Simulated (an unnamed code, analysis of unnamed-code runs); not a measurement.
**N_C-V_Si in SiC (F-43m): charge-transition levels and formation energies**

Aim: at which Fermi levels does N_C-V_Si in SiC (F-43m) change its charge? The model is a cell of 64 host atoms with 1 site emptied and 1 N put on a site of the host.

Program: the unnamed code. Level of theory: place-levels on r2SCAN runs: charge-transition levels and formation energies with image-charge correction and potential alignment at the atomic sites. Results are calculated unless marked as measured.

Experimental background.

“Insight into the structural, elastic and electronic properties of a new orthorhombic 6O-SiC polytype” (2020, pmc:7200658) quotes from earlier work for SiC, cubic 3C zincblende (literature value): band gap (indirect gap) 2.4 eV [literature value; measurement temperature and method not stated].

## 1. The structure

The cell holds 63 atoms: 31 Si, 31 C and 1 N. Its edges and angles: a = 8.713 Å, b = 8.713 Å, c = 8.713 Å, α = 90.0°, β = 90.0°, γ = 90.0°. It derives from SiC (space group F-43m). Nearest the centre at fractional (0.500, 0.500, 0.500): C31 at 1.89 Å, C53 at 1.89 Å, C46 at 1.89 Å, N8 at 1.89 Å, Si59 at 3.08 Å, Si50 at 3.08 Å, Si28 at 3.08 Å, Si57 at 3.08 Å.

The host's dielectric constants go in as inputs: 7.01 for the electrons alone, 10.34 with the ions, computed on the host (DFPT, PBEsol, on the LDA cell), and a cell off the functional's own equilibrium shifts the ionic part.

The cell's shortest repeat is 8.7 Å.

## 2. What was run first

Levels follow from differences of total energies between charge states, each relaxed by itself.

Each atom starts 0.05 Å or so off its site in a random direction: a symmetric start keeps its symmetry, and would miss off-centre moves and Jahn–Teller distortions. Forces are taken at the zone centre alone. The cell holds 1 electron more than the neutral one, with a uniform background that keeps it neutral on the whole. The moment is locked at 2 μB to get this spin state; other moments, where tried, are runs of their own.

The sampling was tested on the host first: at the k-points planned (1x1x1 Gamma-centred) its energy lies 0.062 eV an atom from the dense-mesh value, so the final energies take a denser sampling.

One of the inputs; charge, spin and start change from state to state.

Input file qm1_M2.relax_smeared/input.yaml:

```yaml
crystal:
  lattice:
    - [8.71312299, 0.0, 0.0]
    - [0.0, 0.0, -8.71312299]
    - [0.0, 8.71312299, 0.0]
  atoms:
    - { symbol: Si, position: [0.0, 0.0, 0.0] }
    - { symbol: Si, position: [0.0, 0.25, 0.25] }
    - { symbol: Si, position: [0.25, 0.0, 0.25] }
    - { symbol: Si, position: [0.25, 0.25, 0.0] }
    - { symbol: C, position: [0.125, 0.125, 0.375] }
    - { symbol: C, position: [0.125, 0.375, 0.125] }
    - { symbol: C, position: [0.375, 0.125, 0.125] }
    - { symbol: "N", position: [0.375, 0.375, 0.375] }
    - { symbol: Si, position: [0.0, 0.0, 0.5] }
    - { symbol: Si, position: [0.0, 0.25, 0.75] }
    - { symbol: Si, position: [0.25, 0.0, 0.75] }
    - { symbol: Si, position: [0.25, 0.25, 0.5] }
    - { symbol: C, position: [0.125, 0.125, 0.875] }
    - { symbol: C, position: [0.125, 0.375, 0.625] }
    - { symbol: C, position: [0.375, 0.125, 0.625] }
    - { symbol: C, position: [0.375, 0.375, 0.875] }
    - { symbol: Si, position: [0.0, 0.5, 0.0] }
    - { symbol: Si, position: [0.0, 0.75, 0.25] }
    - { symbol: Si, position: [0.25, 0.5, 0.25] }
    - { symbol: Si, position: [0.25, 0.75, 0.0] }
    - { symbol: C, position: [0.125, 0.625, 0.375] }
    - { symbol: C, position: [0.125, 0.875, 0.125] }
    - { symbol: C, position: [0.375, 0.625, 0.125] }
    - { symbol: C, position: [0.375, 0.875, 0.375] }
    - { symbol: Si, position: [0.0, 0.5, 0.5] }
    - { symbol: Si, position: [0.0, 0.75, 0.75] }
    - { symbol: Si, position: [0.25, 0.5, 0.75] }
    - { symbol: Si, position: [0.25, 0.75, 0.5] }
    - { symbol: C, position: [0.125, 0.625, 0.875] }
    - { symbol: C, position: [0.125, 0.875, 0.625] }
    - { symbol: C, position: [0.375, 0.625, 0.625] }
    - { symbol: C, position: [0.375, 0.875, 0.875] }
    - { symbol: Si, position: [0.5, 0.0, 0.0] }
    - { symbol: Si, position: [0.5, 0.25, 0.25] }
    - { symbol: Si, position: [0.75, 0.0, 0.25] }
    - { symbol: Si, position: [0.75, 0.25, 0.0] }
    - { symbol: C, position: [0.625, 0.125, 0.375] }
    - { symbol: C, position: [0.625, 0.375, 0.125] }
    - { symbol: C, position: [0.875, 0.125, 0.125] }
    - { symbol: C, position: [0.875, 0.375, 0.375] }
    - { symbol: Si, position: [0.5, 0.0, 0.5] }
    - { symbol: Si, position: [0.5, 0.25, 0.75] }
    - { symbol: Si, position: [0.75, 0.0, 0.75] }
    - { symbol: Si, position: [0.75, 0.25, 0.5] }
    - { symbol: C, position: [0.625, 0.125, 0.875] }
    - { symbol: C, position: [0.625, 0.375, 0.625] }
    - { symbol: C, position: [0.875, 0.125, 0.625] }
    - { symbol: C, position: [0.875, 0.375, 0.875] }
    - { symbol: Si, position: [0.5, 0.5, 0.0] }
    - { symbol: Si, position: [0.5, 0.75, 0.25] }
    - { symbol: Si, position: [0.75, 0.5, 0.25] }
    - { symbol: Si, position: [0.75, 0.75, 0.0] }
    - { symbol: C, position: [0.625, 0.625, 0.375] }
    - { symbol: C, position: [0.625, 0.875, 0.125] }
    - { symbol: C, position: [0.875, 0.625, 0.125] }
    - { symbol: C, position: [0.875, 0.875, 0.375] }
    - { symbol: Si, position: [0.5, 0.75, 0.75] }
    - { symbol: Si, position: [0.75, 0.5, 0.75] }
    - { symbol: Si, position: [0.75, 0.75, 0.5] }
    - { symbol: C, position: [0.625, 0.625, 0.875] }
    - { symbol: C, position: [0.625, 0.875, 0.625] }
    - { symbol: C, position: [0.875, 0.625, 0.625] }
    - { symbol: C, position: [0.875, 0.875, 0.875] }
  host:
    repeats: [2, 2, 2]
    atoms:
      - { symbol: Si, position: [0.0, 0.0, 0.0] }
      - { symbol: Si, position: [0.0, 0.5, 0.5] }
      # ... 6 more atoms of the perfect host
total_charge: -1
basis:
  ecutwfc: 500
  xc_grid: 2
hamiltonian:
  xc: r2scan
kpoints:
  mp_grid: { grid: [1, 1, 1] }
magnetization:
  spin_polarized: true
  initial_magnetization: 2
  spin_locking: { lock_magnetization: hard }
scf:
  occupations: { method: fermi_dirac, width: 0.01 }
  max_iter: 60
output:
  forces: true
  charged_corrections:
    epsilon: 7.01
    static_epsilon: 10.34
    defect_position: [0.5, 0.5, 0.5]
relax:
  f_tol: 0.01
  max_steps: 80
  random_displacement: { amplitude: 0.05, seed: 9486 }
checkpoint:
  write: "../qm1_M2.relax_smeared.run"
  compress: false
  write_wavefunctions: true
  write_every: 100000
```

Command:

```console
dft run input.yaml --threads 4 --pin off --max-ram 8478MiB --backend cpu --events-out ev --progress --plain --runs-dir out
```

Defect states can disperse in a cell of this size, so the energy is taken again at a 2×2×2 shifted mesh, on the relaxed structure.

The run of this state that the levels use, under r2SCAN:

Input file qm1_M2.point/input.yaml:

```yaml
crystal:
  checkpoint: "../qm1_M2.relax_smeared.run"
  host: checkpoint
total_charge: -1
basis:
  ecutwfc: 500
  xc_grid: 2
hamiltonian:
  xc: r2scan
kpoints:
  mp_grid: { grid: [2, 2, 2], shift: [0.5, 0.5, 0.5] }
magnetization:
  spin_polarized: true
  initial_magnetization: 2
  spin_locking: { lock_magnetization: hard }
scf:
  occupations: { method: fermi_dirac, width: 0.01 }
  max_iter: 60
output:
  forces: true
  eigenvalues: true
  charged_corrections:
    epsilon: 7.01
    static_epsilon: 10.34
    defect_position: [0.5, 0.5, 0.5]
  eigenstates: { localisation: true }
  populations: true
  efg: {}
  band_densities: [{ bands: [v1, v1] }, { bands: [c1, c1] }]
  write_density: true
  write_potential: true
  volumetric_format: npy
checkpoint:
  read: "../qm1_M2.relax_smeared.run"
  write: "../qm1_M2.point.run"
  compress: false
  write_wavefunctions: false
  write_every: 100000
```

Relaxations under r2SCAN at the zone centre alone; times on 4 threads of Arm Neoverse V1, shared host:

```
charge  moment (μB)  occupations    outcome  steps  largest displacement against the far atoms (Å)     time
    −1            2  fermi-dirac  converged      6                                            0.26  1.7 min
     0            1  fermi-dirac  converged      6                                            0.24     88 s
```

Single points under r2SCAN at a 2×2×2 shifted mesh; times on 4 threads of Arm Neoverse V1, shared host:

```
charge  moment (μB)  occupations    outcome     time
    −1            2  fermi-dirac  converged  2.2 min
     0            1  fermi-dirac  converged  2.6 min
```

Distances (Å) from the ideal centre to the nearest atoms after relaxation with r2SCAN:

```
charge  moment (μB)      1.      2.      3.      4.       5.       6.
    −1            2  C 2.06  C 2.06  C 2.06  N 2.15  Si 3.05  Si 3.05
     0            1  C 2.09  C 2.10  C 2.11  N 2.13  Si 3.06  Si 3.07
```

## 3. place-levels, r2SCAN

A charged cell interacts with its images and the background, and its potential has another zero than the host's. place-levels removes the first by a point-charge model, screened by the static dielectric constant since the ions have relaxed around the charge, and the second by comparing potentials at atoms far from the defect.

The host is a run of the defect-free crystal in the same cutoffs, grids and k-points, so that basis and sampling errors cancel in part in the differences. The host is run in a cell of 8 atoms on a matching mesh. Its band edges are searched through the zone by a band path, so the gap is smaller than, or equal to, that on the mesh. Chemical potentials are energies per atom of Si (diamond), C (diamond) and N (N2 molecule), run with the same functional and cutoff. Carbon is taken as diamond, which semilocal functionals can put about 0.1 eV an atom over graphite.

Input file levels.point.yaml:

```yaml
host:
  run: host.point.run
states: [qm1_M2.point.run, q0_M1.point.run]
geometry_from:
  qm1_M2.point.run: qm1_M2.relax_smeared.run
  q0_M1.point.run: q0_M1.relax_smeared.run
chemical_potentials:
  Si:
    energy: -639.066011
    dataset: "<sha256 of the dataset>"
  C:
    energy: -251.555749
    dataset: <sha256 of the dataset>
  "N":
    energy: -384.812052
    dataset: "<sha256 of the dataset>"
epsilon: 7.01
static_epsilon: 10.34
vertical:
  - { from: qm1_M2.point.run, to: qm1_M2.point_neutral.run }
```

Command:

```console
dft place-levels levels.point.yaml -- --threads 4 --pin off --max-ram 8478MiB
```

Numbers of over 12 decimals in the logs are rounded to 6 here.

The program printed:

```text
[... repeated set-up lines and file paths are left out, and long positions are rounded to six places ...]
(0/-1) 1.186 eV above the valence edge, 0.527 eV under the conduction edge
formation energy of charge 0: +4.618 eV with the Fermi level at the valence edge
formation energy of charge -1: +5.804 eV with the Fermi level at the valence edge
vertical -1 to 0: no energy, since no alignment is typed
  the change from vertical[0].from (qm1_M2.point.run) to vertical[0].to (qm1_M2.point_neutral.run): by its potential at epsilon 7.01 it stands at 0.586 0.585 0.584, with an rms radius of about 3.3 Å (2.0 2.0 1.8 Å across the planes of the cell's vectors); [...]
  edges by r2scan, gap 1.713 eV; the host is sampled to repeats of 24.64 Å
  the defect's cells are sampled to repeats of 24.64 Å, like sampling
  charge 0: +0.000 eV for its dipole among its images, +0.000 omitted
  charge -1: -28001.6721 eV with its correction of +0.547 eV, at epsilon 10.34, aligned at sites: -0.3202 eV, mean over 35 atomic sites at or beyond 4.36 Å from the defect at [0.5000, 0.5000, 0.5000], with +0.000000 for the charge's moments and without [...]
  of states[1] (q0_M1.point.run): stability_check_not_made
  of states[0] (qm1_M2.point.run): it parts from the run at its places by a charge that spreads by about 2 Å along one vector (1.5 Å or more is wide), by its potential at epsilon 7.01, taken for that of held ions (one typed too small widens it), where the [...]
  of vertical[0].from (qm1_M2.point.run): stability_check_not_made; [...]
  of vertical[0].to (qm1_M2.point_neutral.run): it set out from the moments of a save, which an earlier run chose (saved_moments_taken); stability_check_not_made
```

The job ended after 0.26 s (4 threads of Arm Neoverse V1, shared host).

Levels between the charges placed, in eV above the valence top:

```
        gap (eV)  (0/−1)
r2SCAN      1.71    1.19
```

Corrections by state:

```
charge  moment (μB)  image terms and alignment (eV)  band filling (eV)  ε used  over the lowest of its charge, as the program ranks them, band filling apart (eV)
     0          1.0                           0.000                  -       -                                                                              0.000
    −1          2.0                           0.547                  -   10.34                                                                              0.000
```

The charged structures listed were also run neutral, and place-levels reads from each pair, by the potential or the spins, how wide the charge is by which they differ; that can be the carrier of either run.

```
charge  rms radius (Å)  spread where it is widest against the cell (Å)  wide from (Å)  reading
    −1             3.3                                            1.95           1.51     wide
```

The neutral runs of these pairs need not share the spin of the lowest neutral state, and very wide values only mean spread over the cell.

From the program's caveats on the states, each cut to its opening words:

- charge 0 (1 μB), −1 (2 μB): flagged: stability check not made
- charge −1 (2 μB): it parts from the run at its places by a charge that spreads by about 2 Å along one vector (1.5 Å or more is wide), by its potential at epsilon 7.01, taken for [...]

The host's formation energy from the elements is -0.356 eV per atom; it sets how far the chemical potentials can move.

Limit set by the element alone; other compounds of these elements are not counted. Chemical potentials from the elements' reference states: C 0.00 eV, Si -0.71 eV, N 0.00 eV. Formation energy by charge state (C-rich; gap 1.71 eV):

```
charge  at valence top (eV)  at conduction bottom (eV)  correction included (eV)
     0                 3.91                       3.91                      0.00
    −1                 5.09                       3.38                      0.55
```

(Fermi level (eV), lowest formation energy (eV)): (0.00, 3.91), (0.16, 3.91), (0.31, 3.91), (0.47, 3.91), (0.62, 3.91), (0.78, 3.91), (0.93, 3.91), (1.09, 3.91), (1.25, 3.85), (1.40, 3.69), (1.56, 3.54), (1.71, 3.38)

Limit set by the element alone; other compounds of these elements are not counted. Chemical potentials from the elements' reference states: Si 0.00 eV, C -0.71 eV, N 0.00 eV. Formation energies (Si-rich), with the Fermi level at the valence top and at the conduction bottom (gap 1.71 eV):

```
charge  at valence top (eV)  at conduction bottom (eV)  correction included (eV)
     0                 3.91                       3.91                      0.00
    −1                 5.09                       3.38                      0.55
```

```json
{"Fermi level (eV)": "0.00", "lowest formation energy (eV)": "3.91"}
{"Fermi level (eV)": "0.16", "lowest formation energy (eV)": "3.91"}
{"Fermi level (eV)": "0.31", "lowest formation energy (eV)": "3.91"}
{"Fermi level (eV)": "0.47", "lowest formation energy (eV)": "3.91"}
{"Fermi level (eV)": "0.62", "lowest formation energy (eV)": "3.91"}
{"Fermi level (eV)": "0.78", "lowest formation energy (eV)": "3.91"}
{"Fermi level (eV)": "0.93", "lowest formation energy (eV)": "3.91"}
{"Fermi level (eV)": "1.09", "lowest formation energy (eV)": "3.91"}
{"Fermi level (eV)": "1.25", "lowest formation energy (eV)": "3.85"}
{"Fermi level (eV)": "1.40", "lowest formation energy (eV)": "3.69"}
{"Fermi level (eV)": "1.56", "lowest formation energy (eV)": "3.54"}
{"Fermi level (eV)": "1.71", "lowest formation energy (eV)": "3.38"}
```

## 4. Results

| Property | Result |
| --- | --- |
| gap of the host | 1.71 eV (r2SCAN) |
| level (0/minus 1) | 1.19 eV above the valence top |
| lowest of the charges placed, just above the valence top (0.02 eV) | 0 |
| lowest of the charges placed, just below the conduction bottom (0.02 eV) | −1 |
| lowest formation energy at mid-gap of the charges run, C-rich | 3.91 eV |
| lowest formation energy at mid-gap of the charges run, Si-rich | 3.91 eV |

What this shows: Of the charges placed (−1 and 0), the lowest changes at 1.19 eV (0/−1) above the valence top, in a gap of 1.71 eV. (0/−1) lies nearer to a band edge than the share of the finite-size correction in it (0.55 eV), and that correction holds for a localised charge alone. Charges above 0 and below −1 were not placed, so these runs say nothing of levels that involve them. States placed: 0 at 1 μB; −1 at 2 μB. Other spin states or structures, where not listed, weren't placed. N is taken at its element; compounds, which aren't counted here, bound the chemical potentials and would shift these formation energies. What this leaves open: the images are only 8.7 Å apart; r2SCAN makes the gap too small and tends to spread out bound carriers; where a gas molecule sets a chemical potential or the host's formation energy, its binding is uncorrected; force components of up to 0.21 eV/Å remain in a run at the final settings.

Calculation against experiment:

| quantity | measured | r2SCAN |
| --- | --- | --- |
| band gap (least gap of the host) (eV) | 2.4 | 1.71 (-0.69 eV) |

Measured values from pmc:7200658 (2020).

Verdict: The band gap is off by -0.69 eV: a clear miss. Local and semilocal functionals usually give gaps below the measured ones. Zero-point and thermal motion shift the measured gap.

[Logs are printed without paths, hosts, clocks, repeated set-up lines and the standing remarks that a program may print on its own settings, such as how far it seeks lower states.]

[Hosts, paths, dates, database ids (printed as entryN), source tags and the programs' standing remarks are cut or masked in the printed files.]

[Where a table of states has a column of steps, it counts the stored structures, which are thinned; the runs took as many ionic steps or more.]

[A defect's name tells the site on which it was built; relaxed atoms can leave that site.]

[For some hosts the program warned that the k-mesh of the response run may be too coarse for force constants and the static dielectric constant; such warnings are not shown here.]
